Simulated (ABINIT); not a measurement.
# MgS (Niningerite): one start, several treatments of the self-energy, part 3 of 3

How much does the gap of MgS (Niningerite) depend on the approximation to the self-energy?

ABINIT 10.8.3.22 (patched build); PBE and many-body steps on it, plane waves. Known limits of the many-body steps: not at the basis limit; coarse k mesh.

So far. Step 10 (One-shot Hartree-Fock): Against G0W0 in ABINIT (4×4×4 mesh, 56 bands, screening to 152.4 eV, Godby-Needs plasmon pole), the gap moves by +5.901 eV. Step 12 (G0W0, contour deformation): Against G0W0 in ABINIT (4×4×4 mesh, 56 bands, screening to 152.4 eV, Godby-Needs plasmon pole), the gap moves by +0.002 eV.

## Step 13: Screening, 4×4×4 mesh, 56 bands, screening to 152.4 eV

This step: RPA screening on PBE, plane waves, norm-conserving pseudopotentials.

Input file run.abi:

```
acell 3*1.0 Angstrom
rprim 
  0.000000000000 2.601650000000 2.601650000000
  2.601650000000 0.000000000000 2.601650000000
  2.601650000000 2.601650000000 0.000000000000
ntypat 2
znucl 12 16
natom 2
typat 1 2
xred 
  0.000000000000 0.000000000000 0.000000000000
  0.500000000000 0.500000000000 0.500000000000
pp_dirpath "pseudos"
pseudos "Mg.upf, S.upf"
ecut 38
ngkpt 4 4 4
nshiftk 1
shiftk 0 0 0
kptopt 1
chksymbreak 0
istwfk *1
occopt 1
irdwfk 1
optdriver 3
nband 56
ecuteps 5.6
inclvkb 2
awtr 1
symchi 1
gwcalctyp 1
nfreqre 0
nfreqim 16
indata_prefix "in"
outdata_prefix "out"
tmpdata_prefix "tmp"
```

On the command line:

```console
> abinit run.abi > log
```

Numbers of over 12 decimals in the logs are rounded to 6 here.

Log:

```text
.Version 10.8.3.22 of ABINIT. v10.8.2 released Aug 2026.

 Symmetries : space group Fm -3 m (#225); Bravais cF (face-center cubic)
[... echo of the input left out ...]
== DATASET  1 ==================================================================
-   mpi_nproc: 1, omp_nthreads: -1 (-1 if OMP is not activated)

--- !DatasetInfo
iteration_state: {dtset: 1, }
dimensions: {natom: 2, nkpt: 8, mband: 56, nsppol: 1, nspinor: 1, nspden: 1, mpw: 2698, }
cutoff_energies: {ecut:  38.0, pawecutdg:  -1.0, }
[...]
No. of calculated frequencies >  15, stop printing
 For q-point:  0.000010 0.000020 0.000030
  dielectric constant =   6.0853
  dielectric constant without local fields =   7.0375

  Average fulfillment of the sum rule on Im[epsilon] for q-point    1 :     51.26  [%]
[... wings left out ...]
  q-point number  2        q = ( 0.250000, 0.000000, 0.000000) [r.l.u.]
--------------------------------------------------------------------------------
[... chi0 elements left out ...]
  [... further frequencies ...]

 No. of calculated frequencies >  15, stop printing
  Average fulfillment of the sum rule on Im[epsilon] for q-point    2 :     61.08  [%]

 [... 6 further q-points ...]
```

Wall time 63 s (1 MPI rank of Arm Neoverse V1, shared host); peak memory 0.23 GiB.

Numbers from this step:

```
ε∞ with local fields, on this mesh, along the program's q direction : 6.085
the same without local fields                                       : 7.037
plasma frequency                                                    : 25.03 eV
plane waves in the screening matrix                                 : 169
```

## Step 14: G0W0, analytic continuation

This step: G0W0 on PBE, plane waves, norm-conserving pseudopotentials.

Changes to run.abi since step 13:

```diff
@@ -23,11 +23,18 @@
 irdwfk 1
-optdriver 3
+optdriver 4
 nband 56
+gwcalctyp 1
+ecutsigx 38
+symsigma 1
+nkptgw 2
+kptgw 
+  0.0000000000 0.0000000000 0.0000000000
+  0.5000000000 0.5000000000 0.0000000000
+bdgw 
+  6 12
+  7 10
 ecuteps 5.6
-inclvkb 2
-awtr 1
-symchi 1
-gwcalctyp 1
-nfreqre 0
-nfreqim 16
+irdscr 1
+nomegasi 12
+omegasimax 25 eV
 indata_prefix "in"
```

On the command line:

```console
> abinit run.abi > log
```

Log:

```text
.Version 10.8.3.22 of ABINIT. v10.8.2 released Aug 2026.

 Symmetries : space group Fm -3 m (#225); Bravais cF (face-center cubic)
[... echo of the input left out ...]
== DATASET  1 ==================================================================
-   mpi_nproc: 1, omp_nthreads: -1 (-1 if OMP is not activated)

--- !DatasetInfo
iteration_state: {dtset: 1, }
dimensions: {natom: 2, nkpt: 8, mband: 56, nsppol: 1, nspinor: 1, nspden: 1, mpw: 2698, }
cutoff_energies: {ecut:  38.0, pawecutdg:  -1.0, }
[...]
Band     E0 <VxcDFT>   SigX SigC(E0)      Z dSigC/dE  Sig(E)    E-E0       E
[...]
10   3.018  -8.665  -4.411  -3.647   0.818  -0.222  -8.170   0.496   3.514
       10   0.000   0.000   0.000  -0.019  -0.010  -0.015  -0.022  -0.022  -0.022

== END DATASET(S) ==============================================================
================================================================================

 -outvars: echo values of variables after computation  --------
           etotal      0.0000000000E+00
            nband          56
             nkpt           8
          spgroup         225
 [... the other variables as echoed above ...]

 Calculation completed.
```

The job ended after 12 s (1 MPI rank; peak memory 0.3 GiB).

This step gave:

```yaml
g0w0_gap_on_the_points_computed: 4.251 eV
starting_gap_on_the_mesh: 2.783 eV
k_of_the_valence_top: 0, 0, 0
k_of_the_conduction_bottom: 0.5, 0.5, 0
least_direct_g0w0_gap_on_the_computed_points: 5.114 eV
```

Against G0W0 in ABINIT (4×4×4 mesh, 56 bands, screening to 152.4 eV, Godby-Needs plasmon pole), the gap moves by +0.011 eV.

## Step 15: Side by side

Times are wall times on 1 MPI rank of Arm Neoverse V1, shared host, good to a factor of about two. A run's time includes the screening step that it read.

| run | mesh | bands | screening cutoff (eV) | DFT gap (eV) | gap on the mesh (eV) | direct (eV) | ε∞ used | time |
| --- | --- | --- | --- | --- | --- | --- | --- | --- |
| G0W0, Godby-Needs plasmon pole | 4×4×4 | 56 | 152.4 | 2.783 | 4.240 | 5.137 | 6.09 | 36 s |
| G0W0, Hybertsen-Louie plasmon pole | 4×4×4 | 56 | 152.4 | 2.783 | 3.765 | 4.907 | 6.09 | 36 s |
| G0W0, von der Linden-Horsch plasmon pole | 4×4×4 | 56 | 152.4 | 2.783 | 4.284 | 5.198 | 6.09 | 30 s |
| G0W0, Engel-Farid plasmon pole | 4×4×4 | 56 | 152.4 | 2.783 | 4.305 | 5.171 | 6.09 | 30 s |
| one-shot SEX | 4×4×4 | 56 | 152.4 | 2.783 | 2.681 | 4.245 | 6.09 | 28 s |
| one-shot COHSEX | 4×4×4 | 56 | 152.4 | 2.783 | 5.372 | 6.127 | 6.09 | 28 s |
| one-shot Hartree-Fock | 4×4×4 | - | - | 2.783 | 10.141 | 11.444 | - | 2.6 s |
| G0W0, contour deformation | 4×4×4 | 56 | 152.4 | 2.783 | 4.242 | 5.129 | 6.15 | 49 s |
| G0W0, analytic continuation | 4×4×4 | 56 | 152.4 | 2.783 | 4.251 | 5.114 | 6.09 | 75 s |

## Step 16: Results

* G0W0, Godby-Needs plasmon pole: 4.240 eV
* G0W0, Hybertsen-Louie plasmon pole: 3.765 eV
* G0W0, von der Linden-Horsch plasmon pole: 4.284 eV
* G0W0, Engel-Farid plasmon pole: 4.305 eV
* one-shot SEX: 2.681 eV
* one-shot COHSEX: 5.372 eV
* one-shot Hartree-Fock: 10.141 eV
* G0W0, contour deformation: 4.242 eV
* G0W0, analytic continuation: 4.251 eV
* known limits: not at the basis limit; coarse k mesh

**Reading.** G0W0, Hybertsen-Louie plasmon pole: −0.475 eV against G0W0, Godby-Needs plasmon pole. G0W0, von der Linden-Horsch plasmon pole: +0.044 eV against G0W0, Godby-Needs plasmon pole. G0W0, Engel-Farid plasmon pole: +0.065 eV against G0W0, Godby-Needs plasmon pole. One-shot SEX: −1.559 eV against G0W0, Godby-Needs plasmon pole. One-shot COHSEX: +1.132 eV against G0W0, Godby-Needs plasmon pole. One-shot Hartree-Fock: +5.901 eV against G0W0, Godby-Needs plasmon pole. G0W0, contour deformation: +0.002 eV against G0W0, Godby-Needs plasmon pole. G0W0, analytic continuation: +0.011 eV against G0W0, Godby-Needs plasmon pole. Bare exchange alone opens the gap to 10.14 eV; against G0W0, correlation takes back 5.90 eV. Static COHSEX lies above G0W0: it lacks the factor Z and overstates the Coulomb hole of the filled states. Bands and cutoff are finite, so the gap is not at the basis limit. The miss can reach some tenths of an eV and take either sign; the mesh is an error of its own. In the G0W0 runs levels were corrected at 2 k points alone, so a gap called «on the mesh» is the least over those, and an edge elsewhere would be missed. The 4×4×4 mesh is coarse for this cell, which bears on the long-range parts of exchange and screening.

[Paths, hosts, dates, memory and timing lines, banners, echoed tables and standing remarks are left out of the program output.]

[Logs are printed without paths, hosts, clocks, repeated set-up lines and the standing remarks that a program may print on its own settings, such as how far it seeks lower states.]

[Runs of the session that timed out or met a known fault of the program may be left out.]

[Hosts, paths, dates, database ids (printed as entryN), source tags and the programs' standing remarks are cut or masked in the printed files.]

[G0W0 gaps are taken among the corrected bands and points alone; a level outside them can change the order at an edge.]

[Where the unnamed code stands beside ABINIT at settings called matched, ABINIT's density can come from a denser mesh and the files from another edition; pairs whose starting gaps differed by over 0.03 eV were left out, so agreement reads better than it is.]
